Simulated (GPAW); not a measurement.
# BaMnO3: which magnetic order is lowest

Aim: find out whether BaMnO3 carries moments, and which collinear order costs least.

Program: GPAW 26.7.0. Level of theory: PBE with U = 4 eV on Mn d; plane waves with GPAW's PAW setups, scalar-relativistic. Results are calculated unless marked as measured.

## 1. Starting point

It takes space group P6_3/mmc (No. 194, hexagonal). The conventional cell has a = 5.699 Å, b = 5.699 Å, c = 4.815 Å, α = 90.00°, β = 90.00°, γ = 120.00°. Ba has 12 O at 2.85 to 3.01 Å nearest. Mn has 6 O at 1.90 Å nearest. Nearest to O lie 2 Mn at 1.90 Å and 4 Ba at 2.85 to 3.01 Å. Farther neighbours and most contacts between anions are not listed.

## 2. Order 1, typed as ferro ++

The parallel start comes first: it fits the smallest cell, keeps the most symmetry and shows whether parallel moments form. A Hubbard U of customary size acts on the open shell; it was not fitted to this crystal.

Input file order1.py:

```python
import json
import numpy as np
from ase import Atoms
from ase.parallel import paropen, parprint
from gpaw import GPAW

atoms = Atoms(['Ba', 'Ba', 'Mn', 'Mn', 'O', 'O', 'O', 'O', 'O', 'O'],
    cell=[[5.6991, 0.0, 0.0],
         [-2.84955, 4.93556538, 0.0],
         [0.0, 0.0, 4.8148]],
    scaled_positions=[[0.33333333, 0.66666667, 0.75],
         [0.66666667, 0.33333333, 0.25],
         [0.0, 0.0, 0.0],
         [0.0, 0.0, 0.5],
         [0.1495, 0.299, 0.25],
         [0.8505, 0.1495, 0.75],
         [0.701, 0.8505, 0.25],
         [0.8505, 0.701, 0.75],
         [0.1495, 0.8505, 0.25],
         [0.299, 0.1495, 0.75]],
    pbc=True,
    magmoms=[0.0, 0.0, 4.5, 4.5, 0.0, 0.0, 0.0, 0.0, 0.0, 0.0])
atoms.calc = GPAW(mode={'name': 'pw', 'ecut': 700},
    xc='PBE',
    kpts={'size': (6, 6, 6), 'gamma': True},
    occupations={'name': 'fermi-dirac', 'width': 0.05},
    convergence={'density': 1e-05, 'energy': 1e-05},
    maxiter=200,
    setups={'Mn': ':d,4.0'},
    symmetry={'tolerance': 1e-4},
    txt='order1.txt')
e = atoms.get_potential_energy(force_consistent=True)
res = {'free_energy': e, 'energy_sigma0': atoms.get_potential_energy(), 'fermi_energy': atoms.calc.get_fermi_level()}
res['moments'] = atoms.get_magnetic_moments().tolist()
res['total'] = atoms.get_magnetic_moment()
parprint('site moments (muB):', np.round(res['moments'], 3))
parprint(f"total moment: {res['total']:.3f} muB")
parprint(f'free energy: {e:.6f} eV')
atoms.calc.write('order1.gpw')
with paropen('results.json', 'w') as f:
    json.dump(res, f)
```

Run with:

```sh
> OMP_NUM_THREADS=1 mpirun -n 4 gpaw python order1.py > order1.log
```

Numbers of over 12 decimals in the logs are rounded to 6 here.

The log of the run:

```text
site moments (muB): [ 1.000e-03  1.000e-03  3.018e+00  3.018e+00 -1.900e-02 -1.900e-02
 -1.900e-02 -1.900e-02 -1.900e-02 -1.900e-02]
total moment: 6.000 muB
free energy: -71.918295 eV

--- order1.txt ---
Input parameters:
  mode=PW(ecut=700),
  convergence={'density': 1e-05, 'energy': 1e-05},
  kpts=MonkhorstPack(size=(6, 6, 6), gamma=True),
  maxiter=200,
  occupations=Occupations(name='fermi-dirac', width=0.05),
  setups={'Mn': ':d,4.0'},
  symmetry=Symmetry(tolerance=0.0001),
  xc=XC(name='PBE')

Diagonalizing LCAO Hamiltonian
Converting LCAO to pw mode

             Ba     O

          O    O  O    O

           Mn      Ba

           Mn

Atoms  # Å, Bohr magnetons
|   | symbol |         x |        y |        z |    initial magnetic moments |
|---|--------|-----------|----------|----------|-----------------------------|
| 0 |     Ba | -0.000000 | 3.290377 | 3.611100 | ( 0.0000,  0.0000,  0.0000) |
| 1 |     Ba |  2.849550 | 1.645188 | 1.203700 | ( 0.0000,  0.0000,  0.0000) |
| 2 |     Mn |  0.000000 | 0.000000 | 0.000000 | ( 0.0000,  0.0000,  4.5000) |
| 3 |     Mn |  0.000000 | 0.000000 | 2.407400 | ( 0.0000,  0.0000,  4.5000) |
| 4 |      O | -0.000000 | 1.475734 | 1.203700 | ( 0.0000,  0.0000,  0.0000) |
| 5 |      O |  4.421077 | 0.737867 | 3.611100 | ( 0.0000,  0.0000,  0.0000) |
| 6 |      O |  1.571527 | 4.197698 | 1.203700 | ( 0.0000,  0.0000,  0.0000) |
| 7 |      O |  2.849550 | 3.459831 | 3.611100 | ( 0.0000,  0.0000,  0.0000) |
| 8 |      O | -1.571527 | 4.197698 | 1.203700 | ( 0.0000,  0.0000,  0.0000) |
| 9 |      O |  1.278023 | 0.737867 | 3.611100 | ( 0.0000,  0.0000,  0.0000) |

Unit cell  # Å
| periodic |         x |        y |        z |  lengths |     angles |
|----------|-----------|----------|----------|----------|------------|
|      yes |  5.699100 | 0.000000 | 0.000000 | 5.699100 |  90.000000 |
|      yes | -2.849550 | 4.935565 | 0.000000 | 5.699100 |  90.000000 |
|      yes |  0.000000 | 0.000000 | 4.814800 | 4.814800 | 120.000000 |

Number of symmetries: 12

BZ-sampling:
  Number of BZ points: 216
  Number of IBZ points: 34

  Monkhorst-Pack size: [6, 6, 6]
  Monkhorst-Pack shift: [0.083333, 0.083333, 0.083333]

K-points  # in reciprocal-cell coordinates
|     |                                coordinates |     weight |
|-----|--------------------------------------------|------------|
|   0 | (  0.00000000,   0.00000000,   0.00000000) | 0.00462963 |
|   1 | (  0.00000000,   0.00000000,   0.16666667) | 0.00925926 |
|   2 | (  0.00000000,   0.00000000,   0.33333333) | 0.00925926 |
|   3 | (  0.00000000,   0.00000000,   0.50000000) | 0.00462963 |
|   4 | (  0.16666667,   0.00000000,  -0.33333333) | 0.02777778 |
|   5 | (  0.16666667,   0.00000000,  -0.16666667) | 0.02777778 |
|   6 | (  0.16666667,   0.00000000,   0.00000000) | 0.02777778 |
|   7 | (  0.16666667,   0.00000000,   0.16666667) | 0.02777778 |
|   8 | (  0.16666667,   0.00000000,   0.33333333) | 0.02777778 |
|   9 | (  0.16666667,   0.00000000,   0.50000000) | 0.02777778 |
| ... |                                            |            |
|  33 | (  0.50000000,   0.50000000,   0.50000000) | 0.01388889 |

Plane wave coefficients: 5733
Cutoff: 700.0 eV

Spin-components: 2 (collinear spins)
Bands:           60
Projectors:      54
Spin-degeneracy: 1
Datatype:        complex128

Parallelization:
  kpt:    4
  domain: 1
  band:   1

Density:
  Valence electrons: 86.0
  Components: 2
  Grid points: [35 35 30]
  Charge: 0.0  # |e|

Potential:
  Grid points: [35 35 30]

species:
  Ba:
    name:    Barium
    Z:       56.0
    valence: 10
    core:    46
    charge:  0.0  # [|e|]
    compensation charges:
      type: gauss
      rc: 0.37  # [Å]
      lmax: 2
    cutoffs:
      filter: 2.06  # [Å]
      core: 2.33  # [Å]
    projectors
    | kind |    occ | energy [eV] | rcut [Å] |
    |------|--------|-------------|----------|
    |   5s |  2.000 |     -33.644 |    1.164 |
    |   6s |  2.000 |      -3.229 |    1.164 |
    |   5p |  6.000 |     -18.744 |    1.164 |
    |    p |        |       0.000 |    1.164 |
    |    d |        |       0.000 |    1.164 |
    |    d |        |      27.211 |    1.164 |

    Using partial waves for Ba as LCAO basis

  Mn:
    name:    Manganese
    Z:       25.0
    valence: 15
    core:    10
    charge:  0.0  # [|e|]
    Hubbard: {U: 4.0,  # eV
              l: 2,
              scale: True}
    compensation charges:
      type: gauss
      rc: 0.38  # [Å]
      lmax: 2
    cutoffs:
      filter: 2.14  # [Å]
      core: 0.86  # [Å]
    projectors
    | kind |    occ | energy [eV] | rcut [Å] |
    |------|--------|-------------|----------|
    |   3s |  2.000 |     -85.859 |    1.275 |
    |   4s |  2.000 |      -5.106 |    1.275 |
    |   3p |  6.000 |     -54.597 |    1.281 |
    |   4p |  0.000 |      -1.371 |    1.281 |
    |   3d |  5.000 |      -6.771 |    1.138 |
    |    d |        |      20.441 |    1.138 |

    Using partial waves for Mn as LCAO basis

  O:
    name:    Oxygen
    Z:       8.0
    valence: 6
    core:    2
    charge:  0.0  # [|e|]
    compensation charges:
      type: gauss
      rc: 0.21  # [Å]
      lmax: 2
    cutoffs:
      filter: 1.17  # [Å]
      core: 0.83  # [Å]
    projectors
    | kind |    occ | energy [eV] | rcut [Å] |
    |------|--------|-------------|----------|
    |   2s |  2.000 |     -23.961 |    0.688 |
    |   2p |  4.000 |      -9.029 |    0.598 |
    |    s |        |       3.251 |    0.688 |
    |    p |        |      18.182 |    0.598 |
    |    d |        |       0.000 |    0.619 |

    Using partial waves for O as LCAO basis

Reference energy: -517828.974974  # eV

eigensolver:
  PPCG
  Converge bands: occupied
  niter=2

density mixing:
  MSR1-Mixer
  Pratt-step length: 0.05
  Maximum mixing coefficient: 0.75
  Old densities: 10
  SVD Regularization: 0.005
  Good broyden scale: 1.0
  Trust region scale: 1.0
  Backstep threshold: 4.0
  History deletion threshold: 6.0
  Fourier metric: weight=20.0, sigma=0.015

occupation numbers:
  Fermi-Dirac:
    width: 0.0500  # eV

poisson solver:
  ecut: 5600.0  # eV

xc functional:
  name: PBE with 2 nearest neighbor stencil

convergence criteria:
- Maximum integral of absolute [dens]ity change: 1e-05 electrons / valence electron
- Maximum [total energy] change in last 3 cyles: 1e-05 eV / valence electron
- Maximum integral of absolute [eigenst]ate change: 4e-08 eV^2 / valence electron
maximum number of iterations: 200

SCF iterations
|iter     |      energy | eigst |  dens |  magmom |
|---------|-------------|-------|-------|---------|
|iter:   1|       0s |  -76.029589 | +0.32 |       |  +9.0311|
|iter:   2|       8s |  -73.994888 | -0.88 | -0.84 |  +8.8795|
|iter:   3|      16s |  -70.972665 | -0.45 | -0.91 |  +7.8958|
|iter:   4|      24s |  -71.309229 | -1.50 | -1.27 |  +7.1869|
|iter:   5|      32s |  -71.595500 | -2.14 | -1.46 |  +6.6097|
|iter:   6|      40s |  -71.850266 | -2.63 | -1.75 |  +5.9845|
|iter:   7|      47s |  -71.907285 | -3.10 | -2.15 |  +5.9380|
|iter:   8|      55s |  -71.918055 | -3.27 | -2.40 |  +6.0022|
|iter:   9|      63s |  -71.918228 | -4.59 | -3.01 |  +6.0032|
|iter:  10|      71s |  -71.918291c| -5.43 | -3.39 |  +6.0025|
|iter:  11|      79s |  -71.918297c| -6.35 | -3.95 |  +6.0008|
|iter:  12|      87s |  -71.918295c| -6.93 | -4.12 |  +6.0001|
|iter:  13|      95s |  -71.918295c| -7.54c| -4.53 |  +5.9999|
|iter:  14|      99s |  -71.918295c| -8.49c| -5.32c|  +6.0000|

Converged in 14 steps
Energy contributions relative to reference atoms: (reference = -517828.974974)

Energy contributions:
  Kinetic:          90.747269
  Coulomb:         -86.878631
  Zero:              1.311725
  External:          0.000000
  Xc:              -77.098657
  Entropy:          -0.000000
  Spinorbit:         0.000000
  ----------------------------
  Free energy:     -71.918295
  Extrapolated:    -71.918295

dipole moment: (-13.200940, -22.864700, -11.152617)  # |e|*Ang

Total magnetic moment: (0.000000, 0.000000, 5.999953)

Local magnetic moments
|        x |        y |         z |
|----------|----------|-----------|
| 0.000000 | 0.000000 |  0.000980 |  # Ba   0
| 0.000000 | 0.000000 |  0.000980 |  # Ba   1
| 0.000000 | 0.000000 |  3.017928 |  # Mn   2
| 0.000000 | 0.000000 |  3.017928 |  # Mn   3
| 0.000000 | 0.000000 | -0.019429 |  # O    4
| 0.000000 | 0.000000 | -0.019429 |  # O    5
| 0.000000 | 0.000000 | -0.019429 |  # O    6
| 0.000000 | 0.000000 | -0.019429 |  # O    7
| 0.000000 | 0.000000 | -0.019429 |  # O    8
| 0.000000 | 0.000000 | -0.019429 |  # O    9

Fermi level: 7.659
Eigenvalues  # (at kpt = [0.000, 0.000, 0.000])
| band index |      eig [eV] | occ [0-1] |      eig [eV] | occ [0-1] |
|------------|---------------|-----------|---------------|-----------|
|          0 |       -74.444 |     1.000 |       -70.980 |     1.000 |
|        ... |               |           |               |           |
|         35 |         3.878 |     1.000 |         5.757 |     1.000 |
|         36 |         4.580 |     1.000 |         6.025 |     1.000 |
|         37 |         4.580 |     1.000 |         6.185 |     1.000 |
|         38 |         5.114 |     1.000 |         6.185 |     1.000 |
|         39 |         5.643 |     1.000 |         6.669 |     1.000 |
|         40 |         6.155 |     1.000 |         8.570 |     0.000 |
|         41 |         6.230 |     1.000 |         9.899 |     0.000 |
|         42 |         6.230 |     1.000 |         9.904 |     0.000 |
|         43 |         6.475 |     1.000 |        10.656 |     0.000 |
|         44 |         6.476 |     1.000 |        10.657 |     0.000 |
|         45 |         6.547 |     1.000 |        11.360 |     0.000 |
|         46 |         9.049 |     0.000 |        11.360 |     0.000 |
|         47 |         9.050 |     0.000 |        12.104 |     0.000 |
|         48 |        10.141 |     0.000 |        12.105 |     0.000 |
|         49 |        10.144 |     0.000 |        12.129 |     0.000 |
|         50 |        12.956 |     0.000 |        13.211 |     0.000 |
|        ... |               |           |               |           |
|         59 |        15.645 |     0.000 |        15.623 |     0.000 |

Gap: 1.900 eV
Transition (v -> c):
  (s=1, k=0, n=39, [0.00, 0.00, 0.00]) -> (s=1, k=0, n=40, [0.00, 0.00, 0.00])
No difference between direct/indirect transitions
```

Wall time 1.9 min (4 MPI ranks of Intel Xeon Platinum 8488C (Sapphire Rapids), shared host); peak memory 1.5 GiB; 7.7 min of CPU time.

Spin moment in the augmentation sphere by atom:

```csv
atom,spin moment in the augmentation sphere (μB)
Ba1,0.00
Ba2,0.00
Mn3,3.02
Mn4,3.02
O5,-0.02
O6,-0.02
O7,-0.02
O8,-0.02
O9,-0.02
O10,-0.02
```

Read from the output:

* magnetization: 6.000 μB
* final state: ferromagnetic

After 14 cycles the largest moment stands at 3.02 μB.

(Part 1 of 2 ends here.)

[Logs and program files are shortened in this print: banners, set-up blocks, solver, clock and traceback lines can be left out without a mark of their own.]

[Logs are printed without paths, hosts, clocks, repeated set-up lines and the standing remarks that a program may print on its own settings, such as how far it seeks lower states.]

[Hosts, paths, dates, database ids (printed as entryN), source tags and the programs' standing remarks are cut or masked in the printed files.]

[Where a cell is said to come from a database of computed structures, the database is the Materials Project.]
